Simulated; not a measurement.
# Cost against accuracy in the optics of IrS (model structure), part 2 of 2

How far do the settings move the optical read-outs of IrS (model structure)? The cell was made here by substitution or stacking, whether or not such a phase is known.

DFT, PBE, plane-wave PAW, default files, scalar-relativistic, independent-particle optical response without local fields.

So far. Step 6 (Functional PBEsol): The strongest peak goes from 3.38 to 3.58 eV, at about the same cost.

**7. Open boundary along the normal**

A sheet's results per area should not hang on the cell's height; this step tests that.

This step: DFT, PBE, plane-wave PAW, default files, scalar-relativistic, independent-particle optical response without local fields.

The input, input.yaml:

```yaml
crystal:
  lattice:
    - [3.874029058, 0.0, 0.0]
    - [0.0, 3.874029058, 0.0]
    - [0.0, 0.0, 17.72]
  atoms:
    - { symbol: Ir, position: [0.5, 0.0, 0.5] }
    - { symbol: Ir, position: [0.0, 0.5, 0.5] }
    - { symbol: S, position: [0.0, 0.0, 0.5767735488] }
    - { symbol: S, position: [0.5, 0.5, 0.4232264512] }
  periodic: [true, true, false]
kpoints:
  mp_grid: { grid: [9, 9, 1] }
scf:
  occupations: { method: fermi_dirac, width: 0.05 }
hamiltonian:
  xc: pbe
  pseudopotentials: { kind: paw }
output:
  optics:
    e_range: [0, 10]
    de: 0.05
    sigma: 0.05
    drude_damping: 0.1
    nscf_kmesh: { grid: [16, 16, 1] }
    bands: { spectra_wanted_up_to: 10 }
```

Run with:

```bash
> dft run input.yaml --threads 4 --pin off --max-ram 8192MiB --backend cpu --events-out ev --progress --plain --runs-dir out
```

Numbers of over 12 decimals in the logs are rounded to 6 here.

The log of the run:

```text
[...]
Crystal: 4 atoms, lattice volume = 438.863 Å³
Basis set: ecut = 420 eV, 8673 PW (Γ)
Bands: 28, of which v1, the nominal top of the filled ones, is band 23 counted from 1 (22 counted from 0)
[...]
k-points: 15 of 81
[...]
SCF 1 converged in 10 iterations: F = -25674.420671 eV  dr2 = 1.47e-12
[...]
SCF converged after 10 iterations
Free energy (F): -25674.420671 eV
[...]
Fermi energy:    -4.085105 eV
[...]
(head of the table of spectra)
# intraband_term = drude
# n_periodic_directions = 2
[...]
# eps1_interband_at_0_completed(xx yy zz) = 4.841174 4.841174 2.096949
# k_sum = mesh_cells
# eps2_relative_error = 0.0054
# drude_weight_relative_error = 0.0042
# eps1_interband_at_0_relative_error = 0.0116
# f_sum_interband_n_eff(xx yy zz) = 27.021789 27.021789 27.371805
# f_sum_interband_n_eff_momentum_only(xx yy zz) = 24.442665 24.442665 25.065235
# fermi_ev = -4.072310
# fermi_mp_grid = 16 16 1
# fermi_mp_shift = 0 0 0
# occupation_method = fermi_dirac
# smearing_width_ev = 5e-2
# drude_damping_ev = 1e-1
[...]
# drude_plasma_energy_ev(xx yy zz) = 2.035852 2.035852 0.000000
# f_sum_intraband_n_eff(xx yy zz) = 1.319187 1.319187 0.000000
# f_sum_n_eff(xx yy zz) = 28.340976 28.340976 27.371805 of n_electrons = 46.000000
```

Elapsed: 61 s, on 4 threads of Intel Xeon Platinum 8488C (Sapphire Rapids), shared host; peak memory 2.3 GiB; 3.9 min of CPU time.

This step gave:

* strongest absorbance peak: 3.376 eV
* peak absorbance: 18.02 %
* bands summed: 76
* spectra valid up to: 16.02 eV
* program's estimate of the k-sum error in Im epsilon: 0.54 %
* electrons in the f-sum: 28.34

The absorbance of the free sheet has structure finer than the step of the table below, so its rows give means over 0.5 eV, whole bins alone (the curve runs from 0.3 to 10 eV). Peaks (eV: height): base run 3.40: 17.7, 3.55: 17.8, 4.55: 13.3, 6.15: 12.7, 8.05: 11.5, 8.90: 11.7, 9.95: 16.0; open boundary along the normal 3.40: 17.7, 3.55: 17.8, 4.55: 13.5, 6.15: 12.6, 8.05: 11.5, 8.90: 11.8, 9.95: 16.4.

The runs together. Absorbance of the free sheet against photon energy; means over each step:

```tsv
photon energy (eV)	base run (%)	open boundary along the normal (%)
1.0	3.29	3.29
1.5	3.98	3.98
2.0	6.28	6.28
2.5	8.50	8.50
3.0	12.5	12.5
3.5	16.3	16.3
4.0	8.53	8.53
4.5	8.45	8.43
5.0	7.75	7.64
5.5	5.85	6.18
6.0	8.63	8.35
6.5	10.2	10.1
7.0	7.08	7.24
7.5	6.67	6.58
8.0	8.26	8.27
8.5	7.26	7.37
9.0	10.1	9.78
9.5	12.2	12.3
```

The strongest peak stays at 3.38 eV, at 2.0 times the base run's time.

**8. Line width, 0.03 eV**

The broadening is typed; it stands in for lifetimes and for the finite mesh, and it sets peak heights.

Changes to input.yaml since step 7:

```diff
@@ -10,3 +10,2 @@
     - { symbol: S, position: [0.5, 0.5, 0.4232264512] }
-  periodic: [true, true, false]
 kpoints:
@@ -22,3 +21,3 @@
     de: 0.05
-    sigma: 0.05
+    sigma: 0.03
     drude_damping: 0.1
```

The log of the run:

```text
[...]
Crystal: 4 atoms, lattice volume = 265.944 Å³
Basis set: ecut = 420 eV, 5243 PW (Γ)
Bands: 28, of which v1, the nominal top of the filled ones, is band 23 counted from 1 (22 counted from 0)
[...]
k-points: 15 of 81
[...]
SCF 1 converged in 9 iterations: F = -25674.420648 eV  dr2 = 8.07e-12
[...]
SCF converged after 9 iterations
Free energy (F): -25674.420648 eV
[...]
Fermi energy:    0.876482 eV
[...]
(head of the table of spectra)
# intraband_term = drude
# n_periodic_directions = 2
[...]
# eps1_interband_at_0_completed(xx yy zz) = 7.333660 7.333660 2.809478
# k_sum = mesh_cells
# eps2_relative_error = 0.0083
# drude_weight_relative_error = 0.0044
# eps1_interband_at_0_relative_error = 0.0115
# f_sum_interband_n_eff(xx yy zz) = 26.857112 26.857112 27.144149
# f_sum_interband_n_eff_momentum_only(xx yy zz) = 24.300707 24.300707 24.870379
# fermi_ev = 0.889282
# fermi_mp_grid = 16 16 1
# fermi_mp_shift = 0 0 0
# occupation_method = fermi_dirac
# smearing_width_ev = 5e-2
# drude_damping_ev = 1e-1
[...]
# drude_plasma_energy_ev(xx yy zz) = 2.615385 2.615385 0.000000
# f_sum_intraband_n_eff(xx yy zz) = 1.319308 1.319308 0.000000
# f_sum_n_eff(xx yy zz) = 28.176419 28.176419 27.144149 of n_electrons = 46.000000
```

It took 35 s on 4 threads; peak memory 1.7 GiB; 2.3 min of CPU time.

Read-outs, printed or worked out from the files:

| Quantity | Value |
| --- | --- |
| strongest absorbance peak | 3.559 eV |
| peak absorbance | 19.07 % |
| bands summed | 63 |
| spectra valid up to | 15.75 eV |
| program's estimate of the k-sum error in Im epsilon | 0.83 % |
| electrons in the f-sum | 28.18 |

The absorbance of the free sheet has structure finer than the step of the table below, so its rows give means over 0.5 eV, whole bins alone (the curve runs from 0.3 to 10 eV). Peaks (eV: height): base run 3.40: 17.7, 3.55: 17.8, 4.55: 13.3, 6.15: 12.7, 8.05: 11.5, 8.90: 11.7, 9.95: 16.0; line width, 0.03 eV 3.20: 17.3, 3.35: 18.4, 3.55: 19.0, 4.55: 13.6, 6.15: 13.4, 8.90: 12.3, 9.95: 16.8.

The runs together. Absorbance of the free sheet against photon energy; means over each step:

```tsv
photon energy (eV)	base run (%)	line width, 0.03 eV (%)
1.0	3.29	3.29
1.5	3.98	3.99
2.0	6.28	6.28
2.5	8.50	8.47
3.0	12.5	12.5
3.5	16.3	16.2
4.0	8.53	8.50
4.5	8.45	8.42
5.0	7.75	7.78
5.5	5.85	5.82
6.0	8.63	8.65
6.5	10.2	10.2
7.0	7.08	7.05
7.5	6.67	6.68
8.0	8.26	8.27
8.5	7.26	7.24
9.0	10.1	10.1
9.5	12.2	12.2
```

The strongest peak goes from 3.38 to 3.56 eV, at about the same cost.

**9. What came out**

| Item | Value |
| --- | --- |
| strongest absorbance peak | 3.38 eV |
| peak absorbance | 18.0 % |

**Reading.** In the base run the highest peak of the absorbance, the carriers’ rise at the lowest energies apart, is 18.0 % of normally incident light, at 3.38 eV (E ∥ x, up to 10 eV). The carriers' damping of 0.1 eV is typed, not computed; it shapes the response at the lowest energies. The run has no spin polarisation; magnetic order or correlation, untested here, could change the spectrum. Spin-orbit coupling is left out although heavy atoms are present. In the base run the cell is 17.7 Å high, and the in-plane polarisability is (ε − 1) times that height over 4π; a run in another cell uses its own height. The Fermi-Dirac width of 0.05 eV acts as an electron temperature of 580 K in the carriers' term.

[Logs are printed without paths, hosts, clocks, repeated set-up lines and the standing remarks that a program may print on its own settings, such as how far it seeks lower states.]

[Hosts, paths, dates, database ids (printed as entryN), source tags and the programs' standing remarks are cut or masked in the printed files.]
